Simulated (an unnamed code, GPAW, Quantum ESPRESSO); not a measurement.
# AlP: valence-band photoemission, part 2 of 2

Wanted: projected DOS of AlP, weighted into photoemission and X-ray emission spectra, at several levels of theory.

unnamed code, Quantum ESPRESSO 7.5 and GPAW 26.7.0; DFT, PBE, plane-wave PAW, default files, scalar-relativistic (the session's first sound run).

So far. Step 3 (With PBEsol): At this level the gap is 1.43 eV on the path. Step 4 (Quantum ESPRESSO: self-consistent run): At this level the gap is 1.57 eV on the k-mesh of the self-consistent run, which can miss the band edges.

The database entry behind the starting cell differs from later determinations by our own check (0.1 to 0.3 % short, probably kX units), so it need not match the best structure at ambient conditions.

## (7) Quantum ESPRESSO: bands

The bands are solved at chosen points on the fixed potential.

bands.in

```
&control
  calculation = 'bands'
  prefix = 'pes'
  outdir = './tmp'
  pseudo_dir = './pp'
  verbosity = 'high'
/
&system
  ibrav = 0
  nat = 2
  ntyp = 2
  ecutwfc = 40.0
  ecutrho = 200.0
  occupations = 'smearing'
  nbnd = 12
  smearing = 'fd'
  degauss = 0.00147
/
&electrons
  conv_thr = 2e-09
  mixing_beta = 0.5
  electron_maxstep = 120
  diago_full_acc = .true.
/
ATOMIC_SPECIES
P 30.9738 p_pbe_v1.5.uspp.F.UPF
Al 26.9815 al_pbe_v1.uspp.F.UPF
CELL_PARAMETERS angstrom
 0.000000000 2.725500000 2.725500000
 2.725500000 0.000000000 2.725500000
 2.725500000 2.725500000 0.000000000
ATOMIC_POSITIONS crystal
P 0.750000000 0.750000000 0.750000000
Al 0.000000000 0.000000000 0.000000000
K_POINTS crystal
92
 0.00000000 0.00000000 0.00000000 1
 -0.03333333 -0.03333333 0.00000000 1
 -0.06666667 -0.06666667 0.00000000 1
 -0.10000000 -0.10000000 0.00000000 1
 -0.13333333 -0.13333333 0.00000000 1
 -0.16666667 -0.16666667 0.00000000 1
 ! [... 84 more points ...]
 -0.50000000 -0.48333333 0.01666667 1
 -0.50000000 -0.50000000 0.00000000 1
```

On the command line:

```console
OMP_NUM_THREADS=1 mpirun -n 4 pw.x -nk 4 -in bands.in > bands.out
```

This step gave:

* gap on the path: 1.573 eV
* least direct gap on the path: 3.315 eV

The electronic bands at the labelled points (eV, zero at the valence-band maximum; v1 is the highest filled band, c1 the lowest empty one):

| point | v4 | v3 | v2 | v1 | c1 | c2 | c3 | c4 |
| --- | --- | --- | --- | --- | --- | --- | --- | --- |
| Γ | -11.56 | 0.00 | 0.00 | 0.00 | 3.31 | 4.55 | 4.55 | 4.55 |
| 0.47 of the way | -10.78 | -2.66 | -1.20 | -1.20 | 2.99 | 4.28 | 6.82 | 6.82 |
| X | -9.19 | -5.34 | -2.13 | -2.13 | 1.57 | 2.46 | 11.07 | 11.07 |
| 0.53 of the way | -9.18 | -5.25 | -2.77 | -2.02 | 1.98 | 3.30 | 9.86 | 10.18 |
| U | -9.22 | -5.06 | -3.46 | -1.76 | 2.43 | 5.11 | 8.46 | 8.73 |
| jump to K | -9.22 | -5.06 | -3.46 | -1.76 | 2.43 | 5.11 | 8.46 | 8.73 |
| 0.53 of the way | -10.70 | -3.22 | -1.77 | -0.36 | 4.33 | 5.12 | 5.38 | 6.18 |
| Γ | -11.56 | 0.00 | 0.00 | 0.00 | 3.31 | 4.55 | 4.55 | 4.55 |
| 0.53 of the way | -10.81 | -3.44 | -0.49 | -0.49 | 3.26 | 5.14 | 5.14 | 7.18 |
| L | -9.86 | -5.57 | -0.78 | -0.78 | 2.81 | 4.81 | 4.81 | 8.28 |
| 0.47 of the way | -9.58 | -5.25 | -2.48 | -1.42 | 3.93 | 4.47 | 6.64 | 7.85 |
| W | -9.14 | -4.95 | -3.20 | -2.85 | 4.33 | 5.93 | 6.14 | 6.38 |
| 0.47 of the way | -9.16 | -5.16 | -2.73 | -2.57 | 2.78 | 3.72 | 8.45 | 8.80 |
| X | -9.19 | -5.34 | -2.13 | -2.13 | 1.57 | 2.46 | 11.07 | 11.07 |

On this path the gap is indirect, 1.57 eV, with the valence top at Γ and the conduction bottom at X. The least direct gap is 3.31 eV.

## (8) The same cell in GPAW

This step: DFT, PBE, PAW datasets of GPAW, plane waves, scalar-relativistic (GPAW 26.7.0).

GPAW, with its own PAW datasets and plane waves, is a further check on the main run's cell.

run.py

```python
import json
import numpy as np
from ase import Atoms
from ase.parallel import paropen
from gpaw import GPAW, PW, FermiDirac, Mixer, MixerDif, setup_paths

atoms = Atoms(['P', 'Al'],
              cell=[[0.0, 2.7255, 2.7255], [2.7255, 0.0, 2.7255], [2.7255, 2.7255, 0.0]],
              scaled_positions=[[0.75, 0.75, 0.75], [0.0, 0.0, 0.0]],
              pbc=(True, True, True))
params = dict(mode=PW(420),
              xc='PBE',
              kpts={'size': (10, 10, 10), 'gamma': True},
              occupations=FermiDirac(0.02),
              nbands=-8,
              maxiter=200,
              txt='gs.txt')
atoms.calc = calc = GPAW(**params)
atoms.get_potential_energy()
ef = calc.get_fermi_level()
nk, ns = len(calc.get_ibz_k_points()), calc.get_number_of_spins()
out = dict(free=atoms.get_potential_energy(force_consistent=True), ef=ef, nel=calc.get_number_of_electrons(), cell=atoms.cell[:], frac=atoms.get_scaled_positions(wrap=False),
           eig=[[calc.get_eigenvalues(k, s) for k in range(nk)] for s in range(ns)], forces=atoms.get_forces(apply_constraint=False))
dense = calc.fixed_density(kpts={'size': (14, 14, 14), 'gamma': True}, txt='dos.txt')
out['eig_dense'] = [[dense.get_eigenvalues(k, s) for k in range(len(dense.get_ibz_k_points()))] for s in range(ns)]
dos = dense.dos(shift_fermi_level=False)
e = ef + np.arange(-30, 12, 0.05)
out['e'], out['dos'] = e - ef, dos.raw_dos(e, width=0.1)
kpts = [[0.0, 0.0, 0.0], [-0.033333, -0.033333, 0.0], [-0.066667, -0.066667, 0.0], [-0.1, -0.1, 0.0], ..., [-0.5, -0.5, 0.0]]  # list cut here
bands = calc.fixed_density(kpts=kpts, symmetry='off', txt='bands.txt', convergence={'bands': -2})
out['band_e'] = [[bands.get_eigenvalues(k, s) for k in range(len(kpts))] for s in range(ns)]
with paropen('out.json', 'w') as f:
    json.dump(out, f, default=lambda a: a.tolist())
```

On the command line:

```console
OMP_NUM_THREADS=1 mpirun -n 4 gpaw python run.py > run.log
```

This step gave:

```yaml
free_energy: -10.33 eV
fermi_energy: 5.357 eV
gap_on_the_path: 1.568 eV
least_direct_gap_on_the_path: 3.344 eV
gap_from_the_dos_mesh: 1.568 eV
```

Electronic bands along the path, in eV, zero at the valence-band maximum; v1 is the highest filled band, c1 the lowest empty one:

| point | v4 | v3 | v2 | v1 | c1 | c2 | c3 | c4 |
| --- | --- | --- | --- | --- | --- | --- | --- | --- |
| Γ | -11.54 | 0.00 | 0.00 | 0.00 | 3.34 | 4.57 | 4.57 | 4.57 |
| 0.47 of the way | -10.76 | -2.65 | -1.19 | -1.19 | 3.01 | 4.28 | 6.84 | 6.84 |
| X | -9.18 | -5.33 | -2.12 | -2.12 | 1.57 | 2.47 | 11.12 | 11.12 |
| 0.53 of the way | -9.17 | -5.23 | -2.75 | -2.01 | 1.98 | 3.31 | 9.89 | 10.23 |
| U | -9.21 | -5.04 | -3.44 | -1.74 | 2.43 | 5.12 | 8.48 | 8.77 |
| jump to K | -9.21 | -5.04 | -3.44 | -1.74 | 2.43 | 5.12 | 8.48 | 8.77 |
| 0.53 of the way | -10.68 | -3.21 | -1.76 | -0.35 | 4.35 | 5.14 | 5.39 | 6.19 |
| Γ | -11.54 | 0.00 | 0.00 | 0.00 | 3.34 | 4.57 | 4.57 | 4.57 |
| 0.53 of the way | -10.79 | -3.43 | -0.48 | -0.48 | 3.29 | 5.15 | 5.15 | 7.21 |
| L | -9.84 | -5.55 | -0.77 | -0.77 | 2.83 | 4.82 | 4.82 | 8.30 |
| 0.47 of the way | -9.56 | -5.23 | -2.47 | -1.40 | 3.93 | 4.48 | 6.66 | 7.87 |
| W | -9.13 | -4.93 | -3.19 | -2.83 | 4.32 | 5.96 | 6.15 | 6.40 |
| 0.47 of the way | -9.15 | -5.14 | -2.72 | -2.55 | 2.78 | 3.73 | 8.47 | 8.84 |
| X | -9.18 | -5.33 | -2.12 | -2.12 | 1.57 | 2.47 | 11.12 | 11.12 |

The DOS has structure finer than the step of the table below, so its rows give means over 0.5 eV, whole bins alone (the curve runs from -12.6 to 7.96 eV). Peaks (eV: height): -4.94: 2.62, -1.64: 2.09, 3.56: 2.30, 4.76: 2.87, 5.66: 2.15, 6.36: 1.92, 7.66: 2.16.

The DOS by E, zero at the valence-band maximum; means over each step:

| E (eV) | DOS (states/eV/cell) |
| --- | --- |
| -12.0 | 0 |
| -11.5 | 0.0945 |
| -11.0 | 0.351 |
| -10.5 | 0.577 |
| -10.0 | 1.05 |
| -9.5 | 1.51 |
| -9.0 | 0.417 |
| -8.5 | 0 |
| -8.0 | 0 |
| -7.5 | 0 |
| -7.0 | 0 |
| -6.5 | 0 |
| -6.0 | 9.0e-5 |
| -5.5 | 0.288 |
| -5.0 | 1.82 |
| -4.5 | 0.731 |
| -4.0 | 0.393 |
| -3.5 | 0.640 |
| -3.0 | 1.08 |
| -2.5 | 1.20 |
| -2.0 | 1.63 |
| -1.5 | 1.65 |
| -1.0 | 1.55 |
| -0.5 | 0.851 |
| 0.0 | 0.169 |
| 0.5 | 3.0e-5 |
| 1.0 | 0 |
| 1.5 | 0.0255 |
| 2.0 | 0.186 |
| 2.5 | 0.463 |
| 3.0 | 0.886 |
| 3.5 | 1.64 |
| 4.0 | 1.31 |
| 4.5 | 1.15 |
| 5.0 | 1.88 |
| 5.5 | 1.65 |
| 6.0 | 1.12 |
| 6.5 | 1.44 |
| 7.0 | 1.02 |
| 7.5 | 1.40 |

## (9) Cross-check between programs

Each program ran the same cell and functional with its own potentials and basis. Levels are from each run's zero of energy.

| quantity | unnamed code | QE | GPAW |
| --- | --- | --- | --- |
| gap on the path (eV) | 1.57 | 1.57 | 1.57 |

## (10) Other settings

This step: DFT, PBE, plane-wave PAW, default files, scalar-relativistic; changed: accuracy = "low" (unnamed code).

Other settings are tried.

input.yaml

```yaml
crystal:
  lattice:
    - [0.0, 2.7255, 2.7255]
    - [2.7255, 0.0, 2.7255]
    - [2.7255, 2.7255, 0.0]
  atoms:
    - { symbol: P, position: [0.75, 0.75, 0.75] }
    - { symbol: Al, position: [0.0, 0.0, 0.0] }
kpoints:
  mp_grid: { grid: [10, 10, 10] }
scf:
  occupations: { method: fermi_dirac, width: 0.02 }
  n_extra_bands: 8
hamiltonian:
  xc: pbe
  pseudopotentials: { kind: paw }
output:
  forces: true
  stress: true
  dos:
    projected: true
    de: 0.05
    e_range: [-30, 12]
    nscf_kmesh: { grid: [16, 16, 16] }
accuracy: low
```

On the command line:

```console
dft run input.yaml --threads 4 --pin off --max-ram 8192MiB --backend cpu --events-out ev --progress --plain --runs-dir out
```

Run time: 0.93 s. Hardware: 4 threads; peak memory 0.38 GiB; 3.1 s of CPU time.

Residual by cycle:

cycle, log10 residual and a bar from the least value:
```
        1       -3.0 ##############################
        2       -4.3 #######################
        3       -5.3 ###################
        4       -6.3 #############
        5       -8.0 #####
        6       -9.0
```

The setting was moved on purpose (accuracy = "low"), yet the run converged, and its energy lies within 1 meV an atom of the base run's, at the same geometry.

## (11) Results

```json
{
  "least gap on the mesh and the path": "1.57 eV",
  "strongest listed peak within 13 eV of the zero, at 1486.7 eV": "9.6 eV binding, mostly P 3s",
  "strongest listed peak within 13 eV of the zero, at 21.2 eV": "1.0 eV binding, mostly P 3p",
  "PBE (2.3 s on 4 threads)": "gap 1.57 eV, highest Al Kα peak within 13 eV at 9.6 eV (P 3s)",
  "PBEsol (1.3 s on 4 threads)": "gap 1.43 eV, highest Al Kα peak within 13 eV at 9.3 eV (P 3s)",
  "qe": "gap 1.57 eV, highest Al Kα peak within 13 eV at 9.6 eV (P 3s)"
}
```

**Reading.** AlP is an insulator or semiconductor at the base level (gap 1.57 eV), and its valence spectrum changes with photon energy as the shells' cross sections do. At 21.2 eV the valence spectrum has its highest listed peaks within 10.8 eV at 1.0 eV (P 3p) and 5.0 eV (P 3p). At 1486.7 eV the valence spectrum has its highest listed peaks within 12.6 eV at 1.9 eV (P 3p), 5.0 eV (Al 3s) and 9.6 eV (P 3s). The shell named is the one with most of the intensity, cross sections included, not always the one with most states there. In the main run, from 1486.7 eV towards hard X-rays the P 3s share grows by 19 points, as its cross section falls more slowly with photon energy than those of the shells it gains on. With PBEsol, the gap on the path moves from 1.57 to 1.43 eV. The plane-wave programs agree on the gap on the path to 0.01 eV. At 21.2 eV the area is led by P 3p (85 %), at 8047.8 eV by P 3s (76 %), since cross sections fall faster with photon energy for shells of higher angular momentum. Kohn–Sham levels aren't quasiparticle energies, so peak positions are approximate. Each run has its own recipe for the spectra (widths, photon energies, in some runs the light), so peak heights and places can differ between runs for that reason too. Semilocal Kohn–Sham gaps are too small as a rule.

[Logs are printed without paths, hosts, clocks, repeated set-up lines and the standing remarks that a program may print on its own settings, such as how far it seeks lower states.]

[Hosts, paths, dates, database ids (printed as entryN), source tags and the programs' standing remarks are cut or masked in the printed files.]

[Maps of the electrostatic potential energy from the unnamed code leave out the sawtooth potential of an applied field or a dipole correction, so their vacuum need not be flat; work functions include it.]

[Peak lists hold at most the 14 tallest peaks of each spectrum; further lines can be left out.]
